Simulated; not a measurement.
**Li_i (void) (+1) in a 54-atom cell of BP (F-43m)**

One charge state (+1) of a interstitial in BP (F-43m), run in a cell of 54 host atoms with 1 Li put in.

Main program and level: unnamed code; plane-wave PAW DFT, r2SCAN; relaxation and single points of a defect supercell at fixed charge in a uniform background.

### Step 1. The starting structure

The cell holds 55 atoms: 27 B, 27 P and 1 Li. Its edges and angles: a = 9.623 Å, b = 9.623 Å, c = 9.623 Å, α = 60.0°, β = 60.0°, γ = 60.0°. It derives from BP (space group F-43m). Nearest the centre at fractional (0.750, 0.083, 0.750): Li55 at 0.00 Å, B41 at 1.96 Å, B5 at 1.96 Å, B37 at 1.96 Å, B47 at 1.96 Å, P52 at 2.27 Å, P36 at 2.27 Å, P54 at 2.27 Å. The cell carries charge +1.

Coordinates:

```xyz
55
Lattice="0.0000 6.8046 6.8046 6.8046 0.0000 6.8046 6.8046 6.8046 0.0000" Properties=species:S:1:pos:R:3 pbc="T T T"
B     0.0000    0.0000    0.0000
P     3.4023    3.4023    3.4023
B     2.2682    2.2682    0.0000
P     5.6705    5.6705    3.4023
B     4.5364    4.5364    0.0000
P     7.9386    7.9386    3.4023
B     2.2682    0.0000    2.2682
P     5.6705    3.4023    5.6705
B     4.5364    2.2682    2.2682
P     7.9386    5.6705    5.6705
B     6.8046    4.5364    2.2682
P    10.2068    7.9386    5.6705
B     4.5364    0.0000    4.5364
P     7.9386    3.4023    7.9386
B     6.8046    2.2682    4.5364
P    10.2068    5.6705    7.9386
B     9.0727    4.5364    4.5364
P    12.4750    7.9386    7.9386
B     0.0000    2.2682    2.2682
P     3.4023    5.6705    5.6705
B     2.2682    4.5364    2.2682
P     5.6705    7.9386    5.6705
B     4.5364    6.8046    2.2682
P     7.9386   10.2068    5.6705
B     2.2682    2.2682    4.5364
P     5.6705    5.6705    7.9386
B     4.5364    4.5364    4.5364
P     7.9386    7.9386    7.9386
B     6.8046    6.8046    4.5364
P    10.2068   10.2068    7.9386
B     4.5364    2.2682    6.8046
P     7.9386    5.6705   10.2068
B     6.8046    4.5364    6.8046
P    10.2068    7.9386   10.2068
B     9.0727    6.8046    6.8046
P    12.4750   10.2068   10.2068
B     0.0000    4.5364    4.5364
P     3.4023    7.9386    7.9386
B     2.2682    6.8046    4.5364
P     5.6705   10.2068    7.9386
B     4.5364    9.0727    4.5364
P     7.9386   12.4750    7.9386
B     2.2682    4.5364    6.8046
P     5.6705    7.9386   10.2068
B     4.5364    6.8046    6.8046
P     7.9386   10.2068   10.2068
B     6.8046    9.0727    6.8046
P    10.2068   12.4750   10.2068
B     4.5364    4.5364    9.0727
P     7.9386    7.9386   12.4750
B     6.8046    6.8046    9.0727
P    10.2068   10.2068   12.4750
B     9.0727    9.0727    9.0727
P    12.4750   12.4750   12.4750
Li    5.6705   10.2068    5.6705
```

Known beforehand: the electronic dielectric constant, 9.31, and the static one, 9.42, computed on the host (DFPT, PBEsol, on the r2SCAN cell), and a cell off the functional's own equilibrium shifts the ionic part.

The cell's shortest repeat is 9.6 Å.

### Step 2. Relaxation, r2SCAN

Random displacements of about 0.05 Å break the site symmetry at the start, so that the relaxation can reach a distorted minimum if there is one. Forces are taken on a 2×2×2 shifted mesh. The cell holds 1 electron fewer than the neutral one, with a uniform background that keeps it neutral on the whole.

qp1.relax/input.yaml reads:

```yaml
crystal:
  lattice:
    - [0.0, 2.26818541, 2.26818541]
    - [2.26818541, 0.0, 2.26818541]
    - [2.26818541, 2.26818541, 0.0]
  atoms:
    - { symbol: B, position: [0.0, 0.0, 0.0] }
    - { symbol: P, position: [0.75, 0.75, 0.75] }
  supercell: [3, 3, 3]
  defects: [{ interstitial: { symbol: Li, position: [0.75, 0.083333, 0.75] } }]
total_charge: 1
basis:
  ecutwfc: 500
  xc_grid: 2
hamiltonian:
  xc: r2scan
  pseudopotentials: { kind: paw, paw: { folder: soft_1 } }
kpoints:
  mp_grid: { grid: [2, 2, 2], shift: [0.5, 0.5, 0.5] }
scf:
  occupations: { method: fixed }
  max_iter: 100
output:
  forces: true
  charged_corrections: { epsilon: 9.31, static_epsilon: 9.42 }
relax:
  f_tol: 0.02
  max_steps: 80
  random_displacement: { amplitude: 0.05, seed: 1717 }
checkpoint:
  write: "../qp1.relax.run"
  compress: false
  write_wavefunctions: true
  write_every: 100000
```

The run is started by

```
> dft run input.yaml --threads 4 --pin off --max-ram 7536MiB --backend cpu --events-out ev --progress --plain --runs-dir out
```

Numbers of over 12 decimals in the logs are rounded to 6 here.

What it wrote:

```text
[... repeated set-up lines and file paths are left out, and long positions are rounded to six places ...]
Engine: dft, aarch64-unknown-linux-gnu
Pseudopotentials: kind: paw
Pseudopotential: B, paw, valence charge 3, recommended cutoff 500 eV (meta_gga), soft_1/B.paw
Pseudopotential: P, paw, valence charge 5, recommended cutoff 500 eV (meta_gga), soft_1/P.paw
Pseudopotential: Li, paw, valence charge 3, recommended cutoff 500 eV (meta_gga), soft_1/Li.paw
Functional definition: r2SCAN
  parameter k0 = 0.174
  parameter k1 = 0.065
  parameter a1 = 4.9479
  exchange = r2scan_x(k0 = k0, k1 = k1, a1 = a1)
  correlation = r2scan_c
Crystal: 55 atoms, lattice volume = 630.129 Å³
Basis set: ecut = 500 eV, 16049 PW (Γ), exchange–correlation on 144×144×144 points (8 copies of the dense FFT grid, shifted against one another)
Bands: 164, of which v1, the nominal top of the filled ones, is band 109 counted from 1 (108 counted from 0)
Symmetry: 1 space group operations
k-points: 4 of 8 (time reversal used)
Non-local potential: B, projectors of the file, l = 0: 2, l = 1: 2, l = 2: 1
Non-local potential: P, projectors of the file, l = 0: 2, l = 1: 2, l = 2: 1
Non-local potential: Li, projectors of the file, l = 0: 3, l = 1: 2, l = 2: 1
PAW form: soft (Blöchl's): semilocal exchange-correlation on the pseudo side does not see the compensation charge
PAW frozen core: B, regenerated for the run's functional (the file was generated under x = pbe(κ = 0.804, μ = 0.219515), c = pbe(β = 0.066725))
PAW frozen core: P, regenerated for the run's functional (the file was generated under x = pbe(κ = 0.804, μ = 0.219515), c = pbe(β = 0.066725))
PAW one-centre angular grid: B, 302 points (default); XC on 223 of its mesh's 2233 points in the sphere
PAW one-centre angular grid: P, 302 points (default); XC on 160 Gauss nodes
PAW one-centre angular grid: Li, 302 points (default); XC on 295 of its mesh's 2161 points in the sphere
Initial density: superposition of atomic densities (chi_scale 0.1, normalization cell, long waves kept (reshape's long-wave potential 0.08 eV rms))
Initial wavefunctions: pseudopotential atomic-orbital guess
Functional: x = r2scan, c = r2scan; τ floored in thin density (d = 2e-4 eV/Å³)
SCF iter   1: F=—  HF=-24975.165894 eV  |F-HF|=—  |Δ(HF+E_count)|=         —  Δρ=8.79e-2  dr2=5.73e1  dr2_τ=5.85e0  ethr=3.10e-3  ⟨swp⟩=6.0  Hψ=2334  notcnv=0  defer=208
preconditioner: auto → Resta (q_TF=auto, 2.286 Å⁻¹)  ε∞=4.4  [insulator: Δε(μ)=2.030 eV  Ē_g=11.716 eV  n_scr=136 (ndim 8)  ℏωp=21.7 eV  f_vac=0.000  ε∞_Penn≈4.4]
SCF iter   2: F=—  HF=-24964.110343 eV  |F-HF|=—  |Δ(HF+E_count)|=    1.11e1  Δρ=4.36e-2  dr2=1.23e1  dr2_τ=2.55e-1  ethr=3.10e-3  ⟨swp⟩=3.0  Hψ=1170  notcnv=0  defer=207
SCF iter   3: F=—  HF=-24962.824838 eV  |F-HF|=—  |Δ(HF+E_count)|=    1.29e0  Δρ=8.87e-3  dr2=5.43e-1  dr2_τ=1.72e-2  ethr=3.10e-3  ⟨swp⟩=3.0  Hψ=829  notcnv=0  defer=206
SCF iter   4: F=—  HF=-24962.856167 eV  |F-HF|=—  |Δ(HF+E_count)|=   3.13e-2  Δρ=1.58e-3  dr2=1.23e-2  dr2_τ=8.06e-4  ethr=2.49e-4  ⟨swp⟩=2.2  Hψ=878  notcnv=0  defer=211
SCF iter   5: F=—  HF=-24962.860436 eV  |F-HF|=—  |Δ(HF+E_count)|=   4.27e-3  Δρ=3.42e-4  dr2=8.69e-4  dr2_τ=6.79e-5  ethr=5.65e-6  ⟨swp⟩=3.0  Hψ=888  notcnv=0  defer=212
SCF iter   6: F=—  HF=-24962.860380 eV  |F-HF|=—  |Δ(HF+E_count)|=   5.57e-5  Δρ=5.93e-5  dr2=2.41e-5  dr2_τ=1.76e-6  ethr=3.98e-7  ⟨swp⟩=3.0  Hψ=1283  notcnv=0  defer=212
SCF iter   7: F=-24962.860382 eV  HF=-24962.860382 eV  |F-HF|=2.88e-7  |Δ(HF+E_count)|=   2.43e-6  Δρ=9.50e-6  dr2=6.80e-7  dr2_τ=5.76e-8  ethr=4.59e-9  ⟨swp⟩=5.0  Hψ=2108  notcnv=0
SCF 1 converged in 7 iterations: F = -24962.860382 eV  dr2 = 6.80e-7
  greatest PAW one-centre occupation: 0.999 electrons in one spin orbital (limit 2), on the Li atom at site 54 (counted from 0), in its partial waves of l = 0
relax step   1: F+E_penalty+E_count = -24962.86038203 eV  Δ(F+E_penalty+E_count) = +0.000e0 eV  max|allowed force component| = 2.480e0 eV/Å  Δτ_max = 0.0000 Å  (7 SCF iters, dr2 threshold 1.00e-5 eV, accepted)
[... the SCF cycles and remarks between the steps are left out from here to the last step ...]
relax step   2: F+E_penalty+E_count = -24964.34269088 eV  Δ(F+E_penalty+E_count) = -1.482e0 eV  max|allowed force component| = 1.042e0 eV/Å  Δτ_max = 0.0703 Å  (5 SCF iters, dr2 threshold 1.00e-4 eV, accepted)
relax step   3: F+E_penalty+E_count = -24964.71872690 eV  Δ(F+E_penalty+E_count) = -3.760e-1 eV  max|allowed force component| = 3.950e-2 eV/Å  Δτ_max = 0.0455 Å  (4 SCF iters, dr2 threshold 6.78e-5 eV, accepted)
relax step   4: F+E_penalty+E_count = -24964.71872981 eV  Δ(F+E_penalty+E_count) = -2.914e-6 eV  max|allowed force component| = 3.929e-2 eV/Å  Δτ_max = 0.0000 Å  (4 SCF iters, accepted)
SCF iter   1: F=—  HF=-24964.719228 eV  |F-HF|=—  |Δ(HF+E_count)|=         —  Δρ=1.44e-4  dr2=1.33e-4  dr2_τ=5.77e-5  ethr=1.34e-6  ⟨swp⟩=4.0  Hψ=1296  notcnv=0  defer=212
SCF iter   2: F=—  HF=-24964.719243 eV  |F-HF|=—  |Δ(HF+E_count)|=   1.57e-5  Δρ=7.97e-5  dr2=3.37e-5  dr2_τ=2.66e-7  ethr=6.12e-8  ⟨swp⟩=3.0  Hψ=1124  notcnv=0  defer=212
SCF iter   3: F=—  HF=-24964.719034 eV  |F-HF|=—  |Δ(HF+E_count)|=   2.10e-4  Δρ=9.30e-6  dr2=3.97e-7  dr2_τ=2.50e-8  ethr=1.54e-8  ⟨swp⟩=2.0  Hψ=793  notcnv=0  defer=212
SCF iter   4: F=-24964.719034 eV  HF=-24964.719034 eV  |F-HF|=7.97e-9  |Δ(HF+E_count)|=   1.18e-7  Δρ=2.26e-6  dr2=2.65e-8  dr2_τ=1.23e-9  ethr=4.59e-11  ⟨swp⟩=5.0  Hψ=2176  notcnv=0
SCF 5 converged in 4 iterations: F = -24964.719034 eV  dr2 = 2.65e-8
relax step   5: F+E_penalty+E_count = -24964.71903379 eV  Δ(F+E_penalty+E_count) = -3.040e-4 eV  max|allowed force component| = 1.232e-2 eV/Å  Δτ_max = 0.0026 Å  (4 SCF iters, accepted)
NSCF: frozen V_eff on 4 k-points
the band table was solved once a step of the walk had ended and its energy, with any forces and stress, was formed, with the checks that follow a solve (3952 applications of the Hamiltonian). They found nothing against the state; [...]
iter 1 solved again at ethr=1.22e-11 eV; its pass at ethr=3.10e-3 eV (dr2=2.65e-8 eV) is discarded
SCF iter   1: F=—  HF=-24964.719034 eV  |F-HF|=—  |Δ(HF+E_count)|=         —  Δρ=2.26e-6  dr2=2.65e-8  dr2_τ=1.23e-9  ethr=1.22e-11  ⟨swp⟩=1.0  Hψ=1828  notcnv=0
SCF iter   2: F=-24964.719034 eV  HF=-24964.719034 eV  |F-HF|=4.08e-9  |Δ(HF+E_count)|=   6.48e-9  Δρ=1.39e-6  dr2=9.88e-9  dr2_τ=1.20e-10  ethr=1.21e-11  ⟨swp⟩=3.0  Hψ=1314  notcnv=0
SCF 6 converged in 2 iterations: F = -24964.719034 eV  dr2 = 9.88e-9
NSCF: frozen V_eff on 4 k-points
the band table was solved once a step of the walk had ended and its energy, with any forces and stress, was formed, with the checks that follow a solve (2432 applications of the Hamiltonian). They found nothing against the state; [...]
SCF converged after 2 iterations
Free energy (F): -24964.719034 eV
Harris-Foulkes:  -24964.719034 eV  (|F-HF|=4.08e-9)
Internal energy: -24964.719034 eV  (E = F + TS)
E sigma→0 (E₀):  -24964.719034 eV
Fermi energy:    9.079294 eV
--- Per-component energies (eV) ---
  E_band       = 452.557698
  E_kinetic    = 3271.232360
  E_local      = -1737.026774  (includes V_loc(G=0)·N_el)
  E_nonlocal   = 1028.014705
  E_hartree    = 500.631961
  E_xc         = -2743.887253
  E_vxc        = -2947.230305  (∫ρ·V_xc dr)
  E_paw        = -17456.726347  (= ΣΔE_a)
  E_vpaw       = -297.219865  (= ΣTr[D̂ρ^β])
  E_aug_tail   = 0.000148  (compensation charges beyond the density's cutoff)
  E_vtau       = 133.523732  (kinetic-family band-sum trace: ∫τ·v_τ [+ j·A + Jᵃ·Aᵃ] dr)
  E_ewald      = -7824.007154
  E_core_change = -2.950681  (= ΣΔE_core)
  E_smearing   = -0.000000  (= −TS)
  E_closure    = -0.000000  (closes the sum)
  E_deformation_potential = 16.506197  (in the stress; not in F)
  Σ components = -24964.719034   (vs F -24964.719034, Δ=0.00e0)
--- Forces (eV/Å), atoms counted from 1 ---
  atom   1  B     -0.00269316    -0.00186978    -0.00161890
  atom   2  P      0.00027097     0.00032360    -0.00042808
  [... 2 atoms left out ...]
  atom   5  B     -0.00547495     0.00045001     0.00132045
  [... 16 atoms left out ...]
  atom  22  P      0.00495227     0.00491373     0.00061158
  [... 1 atom left out ...]
  atom  24  P     -0.00091116     0.00125910     0.00044779
  [... 11 atoms left out ...]
  atom  36  P      0.00336183     0.00329821     0.00446003
  atom  37  B      0.00240159     0.00517615    -0.00568145
  [... 3 atoms left out ...]
  atom  41  B     -0.00412801    -0.00127806     0.00024072
  [... 5 atoms left out ...]
  atom  47  B      0.00019079    -0.00625251     0.00498392
  [... 4 atoms left out ...]
  atom  52  P      0.00682285     0.00257254     0.00096240
  [... 1 atom left out ...]
  atom  54  P      0.00333903    -0.00216531     0.00022133
  atom  55  Li    -0.01230159    -0.00366621     0.00028611
  max |Σ_I F_I| component: 2.67e-3 eV/Å
--- Charged-cell corrections in eV (Makov–Payne, q = +1.000 e, ε = 9.420) ---
  F (periodic)     = -24964.719034  (uncorrected; the corrections below are reported, never added to it)
  E_corr1          = +0.257494  (monopole, q²α_M/2εL)
  F Makov-Payne    = -24964.461540  (F + E_corr1; no measured alignment; for a localised charge, not one spread in a band: unchecked)
  no potential alignment in this run, which stands beside a crystal: run the host's input off dft write-host-input, and read the two finished runs by dft place-levels (neither reads a slab, a wire or a sheet, whose cell leaves a vacuum)
--- Band table (eV) ---
  k-point 0: bands = ["-38.3256", "-6.8301", "-5.8081", "-5.1720", [... 156 left out ...] "15.7769", "15.7770", "15.8052", "16.8506"]
  k-point 1: bands = ["-38.3256", "-6.4839", "-6.1415", "-5.7977", [... 156 left out ...] "15.7506", "15.8220", "15.9012", "15.9302"]
  [... further k-points left out ...]
--- Relaxed structure (5 steps of the walk, 5 accepted, 0 SCFs on fresh bases) ---
  F+E_penalty+E_count = -24964.71903379 eV   max|allowed force component| = 1.232e-2 eV/Å
  atoms:
    - { symbol: B, position: [0.000598, 0.000749, 0.000336] }
    - { symbol: P, position: [0.249931, 0.250308, 0.249681] }
    [... 2 atoms left out ...]
    - { symbol: B, position: [0.005916, -0.001799, 0.664279] }
    [... 16 atoms left out ...]
    - { symbol: P, position: [0.579458, 0.253809, 0.579185] }
    [... 1 atom left out ...]
    - { symbol: P, position: [0.579452, 0.253942, 0.920017] }
    [... 11 atoms left out ...]
    - { symbol: P, position: [0.579438, 0.913107, 0.919886] }
    - { symbol: B, position: [0.664520, -0.001793, 0.005655] }
    [... 3 atoms left out ...]
    - { symbol: B, position: [0.664417, -0.001893, 0.664193] }
    [... 5 atoms left out ...]
    - { symbol: B, position: [0.664520, 0.339586, 0.664296] }
    [... 4 atoms left out ...]
    - { symbol: P, position: [0.920138, 0.913127, 0.579192] }
    [... 1 atom left out ...]
    - { symbol: P, position: [0.920276, 0.913120, 0.919993] }
    - { symbol: Li, position: [0.749796, 0.083602, 0.749739] }
```

The job ended after 2.3 min (4 threads of Arm Neoverse V1, shared host; peak memory 3 GiB; 9 min of CPU time).

The steps of the relaxation:

```tsv
step	energy less that of the first step (eV)	largest force component (eV/Å)
1	0.0000	2.4803
2	-1.4823	1.0415
3	-1.8583	0.0395
4	-1.8583	0.0393
5	-1.8587	0.0123
```

The atoms that moved most (Å, from the sites as typed, ahead of the random displacement, the mean shift of all atoms taken out):

```tsv
atom	dx	dy	dz	length
P24	0.051	0.000	0.000	0.051
P36	-0.001	-0.001	-0.051	0.051
P54	0.000	0.051	0.000	0.051
P40	0.000	0.000	0.051	0.051
P22	-0.001	-0.051	-0.001	0.051
P52	-0.051	-0.001	-0.001	0.051
B41	-0.028	-0.028	-0.028	0.049
B47	0.028	-0.027	0.028	0.048
```

The largest force component ends at 0.0123 eV/Å, within the tolerance of 0.02 eV/Å. The energy fell by 1.86 eV, counted from the randomly displaced start.

Neighbours of Li55 at the end:

```tsv
atom	distance (Å)
B37	2.011
B47	2.011
B5	2.012
B41	2.015
P24	2.318
P54	2.319
P40	2.319
P36	2.319
P22	2.320
P52	2.321
```

[end of part 1 of 2]

[Logs are printed without paths, hosts, clocks, repeated set-up lines and the standing remarks that a program may print on its own settings, such as how far it seeks lower states.]

[Hosts, paths, dates, database ids (printed as entryN), source tags and the programs' standing remarks are cut or masked in the printed files.]

[A defect's name tells the site on which it was built; relaxed atoms can leave that site.]

[For some hosts the program warned that the k-mesh of the response run may be too coarse for force constants and the static dielectric constant; such warnings are not shown here.]
